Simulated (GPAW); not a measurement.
# S K ELNES/XANES of BeS (F-43m) from DFT

What does one-electron theory with a core hole give for the S K edge of BeS (F-43m)?

Method: X-ray absorption from dipole matrix elements to empty bands, plane-wave PAW PBE, in GPAW 26.7.0.

Most raw output is cut from this account.

The database entry behind the starting cell differs from later determinations by our own check (0.1 to 0.3 % short, probably kX units), so it need not match the best structure at ambient conditions.

### 1. The structure

The structure is cubic, space group F-43m (No. 216). The conventional cell has a = 4.850 Å, b = 4.850 Å, c = 4.850 Å, α = 90.00°, β = 90.00°, γ = 90.00°. Nearest to S lie 4 Be at 2.10 Å. Be has 4 S at 2.10 Å nearest. Farther neighbours and most contacts between anions are not listed.

As a file:

```cif
data_structure
_symmetry_space_group_name_H-M 'P 1'
_symmetry_Int_Tables_number 1
_cell_length_a 3.4295
_cell_length_b 3.4295
_cell_length_c 3.4295
_cell_angle_alpha 60.000
_cell_angle_beta 60.000
_cell_angle_gamma 60.000
_cell_volume 28.52
loop_
_atom_site_label
_atom_site_type_symbol
_atom_site_fract_x
_atom_site_fract_y
_atom_site_fract_z
_atom_site_occupancy
S1 S 0.75000 0.75000 0.75000 1
Be2 Be 0.00000 0.00000 0.00000 1
```

### 2. The field without a hole

A plain self-consistent run shows whether there is a gap, which decides the set-up of the core-hole run.

scf.py reads:

```python
import numpy as np
from ase import Atoms
from ase.parallel import parprint, paropen
from gpaw import GPAW, PW, FermiDirac, Mixer, MixerDif, setup_paths
from gpaw.test import gen
setup_paths.insert(0, '.')
gen('S', name='nch1s', xcname='PBE', corehole=(1, 0, 0), write_xml=True)
from gpaw.mpi import world
world.barrier()

atoms = Atoms('SBe',
    cell=[[0, 2.425, 2.425],
     [2.425, 0, 2.425],
     [2.425, 2.425, 0]],
    scaled_positions=[[0.75, 0.75, 0.75],
     [0, 0, 0]],
    pbc=True)
atoms.calc = calc = GPAW(legacy_gpaw=True, mode=PW(430, force_complex_dtype=True), xc='PBE', setups={0: 'nch1s'},
    kpts={'size': (9, 9, 9), 'gamma': True}, occupations=FermiDirac(0.05),
    charge=0, mixer=Mixer(0.1, 5, 50), maxiter=150,
    convergence={'density': 0.0001, 'eigenstates': 1e-6}, txt='scf.txt')
energy = atoms.get_potential_energy() + calc.get_reference_energy()
ef = calc.get_fermi_level()
out = dict(energy=energy, fermi=ef, forces=atoms.get_forces().tolist())
parprint(f'all-electron energy {energy:.4f} eV, Fermi level {ef:.4f} eV')
ev = np.array([[calc.get_eigenvalues(k, s) for k in range(len(calc.get_ibz_k_points()))] for s in range(calc.get_number_of_spins())])
out['homo'], out['lumo'], out['counts'] = ev[ev < ef].max(), ev[ev > ef].min(), sorted(set((ev < ef).sum((0, 2)).tolist()))
out['filled'] = (ev[:, 0] < ef).sum(1).tolist()
import json
with paropen('out.json', 'w') as f:
    json.dump(out, f)
```

Started as:

```console
$ OMP_NUM_THREADS=1 mpirun -n 4 gpaw python scf.py
```

Elapsed: 3.6 s, on 4 MPI ranks of AMD EPYC 9R14 (Zen 4), shared host; peak memory 0.16 GiB; 13 s of CPU time.

The mesh shows a gap of 3.20 eV, so the hole is first treated in a charged cell, without the excited electron.

### 3. Spectrum without a core hole, S atom 1

Without a hole the spectrum is the empty density of states of the right symmetry on the absorber, weighted by matrix elements. It needs only the small cell and serves as the baseline. The data set with a hole of occupation 0 only carries the core orbital.

The absorber has 4 Be at 2.10 Å (tetrahedral, site symmetry -43m).

xas.py reads:

```python
import numpy as np
from ase import Atoms
from ase.parallel import parprint, paropen
from gpaw import GPAW, PW, FermiDirac, Mixer, MixerDif, setup_paths
from gpaw.test import gen
setup_paths.insert(0, '.')
gen('S', name='nch1s', xcname='PBE', corehole=(1, 0, 0), write_xml=True)
from gpaw.mpi import world
world.barrier()

atoms = Atoms('SBe',
    cell=[[0, 2.425, 2.425],
     [2.425, 0, 2.425],
     [2.425, 2.425, 0]],
    scaled_positions=[[0.75, 0.75, 0.75],
     [0, 0, 0]],
    pbc=True)
atoms.calc = calc = GPAW(legacy_gpaw=True, mode=PW(430, force_complex_dtype=True), xc='PBE', setups={0: 'nch1s'},
    kpts={'size': (9, 9, 9), 'gamma': True}, occupations=FermiDirac(0.02),
    charge=0, mixer=Mixer(0.1, 5, 50), maxiter=150,
    convergence={'density': 0.0001, 'eigenstates': 1e-6}, txt='scf.txt')
energy = atoms.get_potential_energy() + calc.get_reference_energy()
ef = calc.get_fermi_level()
out = dict(energy=energy, fermi=ef, forces=atoms.get_forces().tolist())
parprint(f'all-electron energy {energy:.4f} eV, Fermi level {ef:.4f} eV')
ev = np.array([[calc.get_eigenvalues(k, s) for k in range(len(calc.get_ibz_k_points()))] for s in range(calc.get_number_of_spins())])
out['homo'], out['lumo'], out['counts'] = ev[ev < ef].max(), ev[ev > ef].min(), sorted(set((ev < ef).sum((0, 2)).tolist()))
out['filled'] = (ev[:, 0] < ef).sum(1).tolist()

from ase.units import Ha
from gpaw.xas import dipole_matrix_elements
nb = int(calc.get_number_of_electrons() / 2) + 20
top = nb
nscf = calc.fixed_density(kpts={'size': (8, 8, 8), 'gamma': True},
    convergence={'eigenstates': 1.0}, txt='nscf.txt')
nscf.diagonalize_full_hamiltonian(nbands=nb)
cell = atoms.cell.array
ops = [cell.T @ U.T @ np.linalg.inv(cell.T) for U in nscf.wfs.kd.symmetry.op_scc]
filled = [4]  # bands filled in the ground state, by spin
E = np.arange(-25, 34, 0.1)
fwhm = np.interp(E, [4, 25], [0.9, 3.5])
Y, X, zero, highest = 0, 0, 1e9, 1e9
for spin in range(nscf.get_number_of_spins()):
    wfs = nscf.wfs
    mine = wfs.bd.get_slice()  # this rank's bands
    A = dipole_matrix_elements(wfs.setups[0])
    eps = np.zeros((wfs.kd.nibzkpts, nb))
    d = np.zeros((3, A.shape[1], wfs.kd.nibzkpts, nb), complex)
    for kpt in wfs.kpt_u:
        if kpt.s == spin and 0 in kpt.P_ani:
            eps[kpt.k, mine] = kpt.eps_n * Ha
            d[:, :, kpt.k, mine] = (kpt.weight * wfs.nspins / 2) ** 0.5 * np.inner(A, kpt.P_ani[0])
    world.sum(eps)
    world.sum(d)
    T = np.einsum('amkn,bmkn->abkn', d, d.conj()).real
    T = sum(np.einsum('ai,ijkn,bj->abkn', R, T, R) for R in ops) / len(ops)
    empty = np.ones_like(eps, bool) & (np.arange(nb) >= filled[spin])
    zero, highest = min(zero, eps[empty].min()), min(highest, eps[:, top - 1].min())
    lines = [(eps, T, empty)] if spin == 0 else lines + [(eps, T, empty)]
for eps, T, empty in lines:
    f = np.einsum('aakn->akn', T).reshape(3, -1)
    x = eps.ravel() - zero
    w = np.interp(x, E, fwhm) / 2.35482
    g = np.exp(-0.5 * ((E[:, None] - x) / w) ** 2) / (w * (2 * np.pi) ** 0.5)
    Y = Y + (f * empty.ravel()) @ g.T
    X = X + (f * ~empty.ravel()) @ g.T
out.update(E=E.round(2).tolist(), xas=Y.tolist(), xes=X.tolist(), zero=zero, valid=highest - zero, nk=len(eps), nb=nb)
for i in range(0, len(E), 10):
    parprint(f'{E[i]:7.2f}', *(f'{v:10.3e}' for v in Y[:, i]))
import json
with paropen('out.json', 'w') as f:
    json.dump(out, f)
```

Started as:

```console
$ OMP_NUM_THREADS=1 mpirun -n 4 gpaw python xas.py
```

Wall time 5.7 s (4 MPI ranks); peak memory 0.2 GiB; 22 s of CPU time.

The S K spectrum, S atom 1, no core hole (energy from the lowest empty level; intensity scaled to a mean of 1 over the first 20 eV):

```
E (eV)  intensity
  -2.0       0.00
  -1.0       0.00
   0.0       0.01
   1.0       0.08
   2.0       0.33
   3.0       0.82
   4.0       1.38
   5.0       1.24
   6.0       1.86
   7.0       1.01
   8.0       1.61
   9.0       1.11
  10.0       1.06
  11.0       1.05
  12.0       0.97
  13.0       1.09
  14.0       1.18
  15.0       1.13
  16.0       1.00
  17.0       0.92
  18.0       0.87
  19.0       0.82
  20.0       0.75
  21.0       0.66
  22.0       0.58
  23.0       0.55
  24.0       0.56
  25.0       0.58
  26.0       0.62
  27.0       0.63
  28.0       0.59
  29.0       0.56
  30.0       0.60
  31.0       0.67
```

Main maxima below 24 eV (height): 3.9 eV (1.38), 5.8 eV (1.94), 7.9 eV (1.62) and 14.1 eV (1.18). A K edge sees empty p states on the absorber.

The same matrix elements for filled bands give the S K emission of S atom 1 (ground-state approximation; energy from the lowest empty level, largest value 1):

```
E (eV)  emission
-24.00      0.00
-23.25      0.00
-22.50      0.00
-21.75      0.00
-21.00      0.00
-20.25      0.00
-19.50      0.00
-18.75      0.00
-18.00      0.00
-17.25      0.00
-16.50      0.00
-15.75      0.00
-15.00      0.00
-14.25      0.00
-13.50      0.00
-12.75      0.00
-12.00      0.00
-11.25      0.00
-10.50      0.00
 -9.75      0.00
 -9.00      0.06
 -8.25      0.38
 -7.50      0.52
 -6.75      0.47
 -6.00      0.75
 -5.25      0.96
 -4.50      0.98
 -3.75      0.57
 -3.00      0.12
 -2.25      0.00
 -1.50      0.00
 -0.75      0.00
  0.00      0.00
  0.75      0.00
  1.50      0.00
  2.25      0.00
  3.00      0.00
```

Emission maxima: -7.8 eV (0.56) and -4.8 eV (1.00).

### 4. Supercell without a hole, the energy reference

The photon energy needs a difference of total energies, so the cell and mesh of the coming hole run are first run without a hole.

scf.py, as its differences from that of step 2:

```diff
@@ -10,11 +10,21 @@
 
-atoms = Atoms('SBe',
-    cell=[[0, 2.425, 2.425],
-     [2.425, 0, 2.425],
-     [2.425, 2.425, 0]],
-    scaled_positions=[[0.75, 0.75, 0.75],
-     [0, 0, 0]],
+atoms = Atoms('S6Be6',
+    cell=[[2.425, 4.85, 2.425],
+     [2.425, -4.85, 2.425],
+     [2.425, -2.425, -4.85]],
+    scaled_positions=[[0.125, 0.375, 0],
+     [0.79166667, 0.375, 0.33333333],
+     [0.625, 0.875, 0],
+     [0.45833333, 0.375, 0.66666667],
+     [0.29166667, 0.875, 0.33333333],
+     [0.95833333, 0.875, 0.66666667],
+     [0, 0, 0],
+     [0.66666667, 0, 0.33333333],
+     [0.5, 0.5, 0],
+     [0.33333333, 0, 0.66666667],
+     [0.16666667, 0.5, 0.33333333],
+     [0.83333333, 0.5, 0.66666667]],
     pbc=True)
 atoms.calc = calc = GPAW(legacy_gpaw=True, mode=PW(430, force_complex_dtype=True), xc='PBE', setups={0: 'nch1s'},
-    kpts={'size': (9, 9, 9), 'gamma': True}, occupations=FermiDirac(0.05),
+    kpts={'size': (4, 3, 4), 'gamma': True}, occupations=FermiDirac(0.02),
     charge=0, mixer=Mixer(0.1, 5, 50), maxiter=150,
```

Started as:

```console
$ OMP_NUM_THREADS=1 mpirun -n 4 gpaw python scf.py
```

Run time: 12 s. Hardware: 4 MPI ranks; peak memory 0.24 GiB; 45 s of CPU time.

Reference energy: -67594.305 eV with the cores included.

### 5. Spectrum with FCH, S atom 1

The holes are 5.9 Å apart. In GPAW the data set carries the hole's charge, so charge=0 means a charged cell and charge=-1 a neutral one. The excited electron is left out and a uniform background balances the charge. After the field has converged, empty bands are computed with the density fixed and the dipole matrix elements are summed.

xas.py, as its differences from that of step 3:

```diff
@@ -6,3 +6,3 @@
 setup_paths.insert(0, '.')
-gen('S', name='nch1s', xcname='PBE', corehole=(1, 0, 0), write_xml=True)
+gen('S', name='fch1s', xcname='PBE', corehole=(1, 0, 1), write_xml=True)
 from gpaw.mpi import world
@@ -10,11 +10,21 @@
 
-atoms = Atoms('SBe',
-    cell=[[0, 2.425, 2.425],
-     [2.425, 0, 2.425],
-     [2.425, 2.425, 0]],
-    scaled_positions=[[0.75, 0.75, 0.75],
-     [0, 0, 0]],
+atoms = Atoms('S6Be6',
+    cell=[[2.425, 4.85, 2.425],
+     [2.425, -4.85, 2.425],
+     [2.425, -2.425, -4.85]],
+    scaled_positions=[[0.125, 0.375, 0],
+     [0.79166667, 0.375, 0.33333333],
+     [0.625, 0.875, 0],
+     [0.45833333, 0.375, 0.66666667],
+     [0.29166667, 0.875, 0.33333333],
+     [0.95833333, 0.875, 0.66666667],
+     [0, 0, 0],
+     [0.66666667, 0, 0.33333333],
+     [0.5, 0.5, 0],
+     [0.33333333, 0, 0.66666667],
+     [0.16666667, 0.5, 0.33333333],
+     [0.83333333, 0.5, 0.66666667]],
     pbc=True)
-atoms.calc = calc = GPAW(legacy_gpaw=True, mode=PW(430, force_complex_dtype=True), xc='PBE', setups={0: 'nch1s'},
-    kpts={'size': (9, 9, 9), 'gamma': True}, occupations=FermiDirac(0.02),
+atoms.calc = calc = GPAW(legacy_gpaw=True, mode=PW(430, force_complex_dtype=True), xc='PBE', setups={0: 'fch1s'},
+    kpts={'size': (4, 3, 4), 'gamma': True}, occupations=FermiDirac(0.02),
     charge=0, mixer=Mixer(0.1, 5, 50), maxiter=150,
@@ -31,11 +41,10 @@
 from gpaw.xas import dipole_matrix_elements
-nb = int(calc.get_number_of_electrons() / 2) + 20
-top = nb
-nscf = calc.fixed_density(kpts={'size': (8, 8, 8), 'gamma': True},
-    convergence={'eigenstates': 1.0}, txt='nscf.txt')
-nscf.diagonalize_full_hamiltonian(nbands=nb)
+nb = int(calc.get_number_of_electrons() / 2) + 105
+top, nb = nb, nb + 8 + nb // 12
+nscf = calc.fixed_density(kpts={'size': (5, 4, 5), 'gamma': True}, nbands=nb,
+    convergence={'bands': top, 'eigenstates': 5e-3}, maxiter=60, txt='nscf.txt')
 cell = atoms.cell.array
 ops = [cell.T @ U.T @ np.linalg.inv(cell.T) for U in nscf.wfs.kd.symmetry.op_scc]
-filled = [4]  # bands filled in the ground state, by spin
-E = np.arange(-25, 34, 0.1)
+filled = [24]  # bands filled in the ground state, by spin
+E = np.arange(-6, 34, 0.1)
 fwhm = np.interp(E, [4, 25], [0.9, 3.5])
```

Started as:

```console
$ OMP_NUM_THREADS=1 mpirun -n 4 gpaw python xas.py
```

Run time: 41 s. Hardware: 4 MPI ranks; peak memory 0.37 GiB.

The S K spectrum, S atom 1, full core hole (charged cell) (energy from the lowest empty level; intensity scaled to a mean of 1 over the first 20 eV):

```
E (eV)  intensity
  -2.0       0.00
  -1.4       0.00
  -0.8       0.00
  -0.2       0.01
   0.4       0.07
   1.0       0.24
   1.6       0.64
   2.2       1.37
   2.8       1.84
   3.4       2.03
   4.0       1.91
   4.6       1.56
   5.2       1.53
   5.8       1.38
   6.4       1.21
   7.0       1.20
   7.6       1.09
   8.2       0.98
   8.8       0.97
   9.4       0.98
  10.0       0.96
  10.6       0.92
  11.2       0.89
  11.8       0.88
  12.4       0.93
  13.0       1.04
  13.6       1.12
  14.2       1.07
  14.8       0.95
  15.4       0.83
  16.0       0.75
  16.6       0.72
  17.2       0.70
  17.8       0.66
  18.4       0.62
  19.0       0.57
  19.6       0.54
  20.2       0.53
  20.8       0.52
  21.4       0.53
  22.0       0.55
  22.6       0.57
  23.2       0.59
  23.8       0.61
  24.4       0.62
  25.0       0.64
  25.6       0.65
  26.2       0.65
  26.8       0.63
  27.4       0.61
  28.0       0.60
```

Main maxima below 24 eV (height): 3.5 eV (2.03) and 13.7 eV (1.12). 

The hole costs E(hole) − E(ground) = 2476.91 eV, and the lowest empty level of the hole cell on the spectrum's mesh lies at 7.98 eV, which puts the zero at 2484.89 eV. One term is added: -16.94 eV, since the hole is spin-paired here and a spin-polarised one costs that much less in the free atom (computed apart). The photon energy is then 2467.95 eV. The functional and the charged cell's background leave an error of a few eV in such absolute values.

### 6. What the core hole does

Both curves are counted from their own zero, so only the shift of weight within the empty states shows.

```
E (eV)  no hole   FCH
  -2.0     0.00  0.00
  -1.0     0.00  0.00
   0.0     0.01  0.02
   1.0     0.08  0.24
   2.0     0.33  1.11
   3.0     0.82  1.93
   4.0     1.38  1.91
   5.0     1.24  1.52
   6.0     1.86  1.30
   7.0     1.01  1.20
   8.0     1.61  1.00
   9.0     1.11  0.97
  10.0     1.06  0.96
  11.0     1.05  0.90
  12.0     0.97  0.89
  13.0     1.09  1.04
  14.0     1.18  1.10
  15.0     1.13  0.90
  16.0     1.00  0.75
  17.0     0.92  0.71
  18.0     0.87  0.65
  19.0     0.82  0.57
  20.0     0.75  0.53
  21.0     0.66  0.53
  22.0     0.58  0.55
  23.0     0.55  0.59
  24.0     0.56  0.61
  25.0     0.58  0.64
  26.0     0.62  0.65
  27.0     0.63  0.62
  28.0     0.59  0.60
```

With each curve scaled to its own mean, the area from −2 to 6 eV with the hole is 7.4 against 4.9, and the centre of weight from −1 to 20 eV moves by -1.4 eV: the hole pulls the absorber's empty states down.

### 7. Results

| Item | Value |
| --- | --- |
| absorber and edge | S K, atom 1 of the ground-state input (counted from 1) |
| surroundings | 4 Be at 2.10 Å (tetrahedral, site symmetry -43m) |
| highest intensity below 16 eV | 3.5 eV above the zero, height 2.03 |
| photon energy of the zero, with the added terms | 2467.9 eV (raw 2484.9 eV; uncertain by a few eV) |

**Reading.** The S K edge of atom 1, with 4 Be at 2.10 Å (tetrahedral, site symmetry -43m), has its highest intensity of the first 16 eV at 3.5 eV above the zero, near 2471 eV in photon energy (uncertain by a few eV), 2.0 times the mean level of the first 20 eV (Gaussian full width 0.9 eV up to 4 eV, rising linearly to 3.5 eV at 25 eV). With each curve scaled to its own mean, the area from −2 to 6 eV with the hole is 7.4 against 4.9, and the centre of weight from −1 to 20 eV moves by -1.4 eV: the hole pulls the absorber's empty states down. The holes are only 5.9 Å apart, so the shape is probably not converged with cell size; no larger cell was run here. The mesh is coarse (0.28 Å⁻¹ between points), so small maxima may be mesh ripples. The structure is a published determination, not relaxed.

[Logs are printed without paths, hosts, clocks, repeated set-up lines and the standing remarks that a program may print on its own settings, such as how far it seeks lower states.]

[Hosts, paths, dates, database ids (printed as entryN), source tags and the programs' standing remarks are cut or masked in the printed files.]

[Lists of maxima count a maximum above −3 eV only where it reaches 4 % of the highest in the window and stands out from its surroundings by 2 % of it (1.5 % where it reaches 55 %); shoulders and weaker maxima are passed over, and of the rest the first, up to two pre-edge ones and the few strongest are named.]
